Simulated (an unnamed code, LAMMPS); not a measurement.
## Free surface of liquid sulfolane at 280 K (90 atoms): a reference run and its variants

The cell holds 90 atoms: 12 O, 6 S, 24 C and 48 H. Cell: a = 8.870 Å, b = 8.870 Å, c = 24.077 Å, α = 90.0°, β = 90.0°, γ = 90.0°. 6 sulfolane placed at random, at 1.26 g/cm³, as a film with 12 Å of vacuum; overlaps pushed apart, then 10 ps at 320 K with MMFF94 bonds, angles, torsions, charges and radii (Halgren, J. Comput. Chem. 17, 490 (1996)) in harmonic and 12-6 forms. Snapshot after 20 ps at 280 K and fixed volume. Vacuum lies along c.

Geometry: as built.

Reference run: Kohn-Sham DFT, PBE+D3(BJ), PAW (set soft_2), plane waves (unnamed code), cutoff 420 eV, Γ point, fermi-dirac smearing of 0.05 eV.

```
r.m.s. force component                           : 0.8875 eV/Å
gap (highest filled to lowest empty level) : 5.368 eV
SCF cycles                                       : 9
time                                             : 17 s on 4 threads of Arm Neoverse V1, shared host
```

Variants, in no order:
A. support functions medium
B. support functions medium, spacing 0.33 Å
C. support functions medium, spacing 0.275 Å

**Question.** Rank the variants by how far their forces lie from the reference's, least first.

A, C, B.

| variant | Δ force, r.m.s. (meV/Å) | share of r.m.s. force (%) |
| --- | --- | --- |
| A. support functions medium | 5.45 | 0.614 |
| C. support functions medium, spacing 0.275 Å | 10.0 | 1.13 |
| B. support functions medium, spacing 0.33 Å | 25.5 | 2.88 |

[Logs are printed without paths, hosts, clocks, repeated set-up lines and the standing remarks that a program may print on its own settings, such as how far it seeks lower states.]

[Hosts, paths, dates, database ids (printed as entryN), source tags and the programs' standing remarks are cut or masked in the printed files.]

[The MMFF94 radii named for the starting cell were scaled by 0.96; in molecules described by MMFF94, hydrogen bound to N, O or S took a small fixed 12-6 site in their place.]
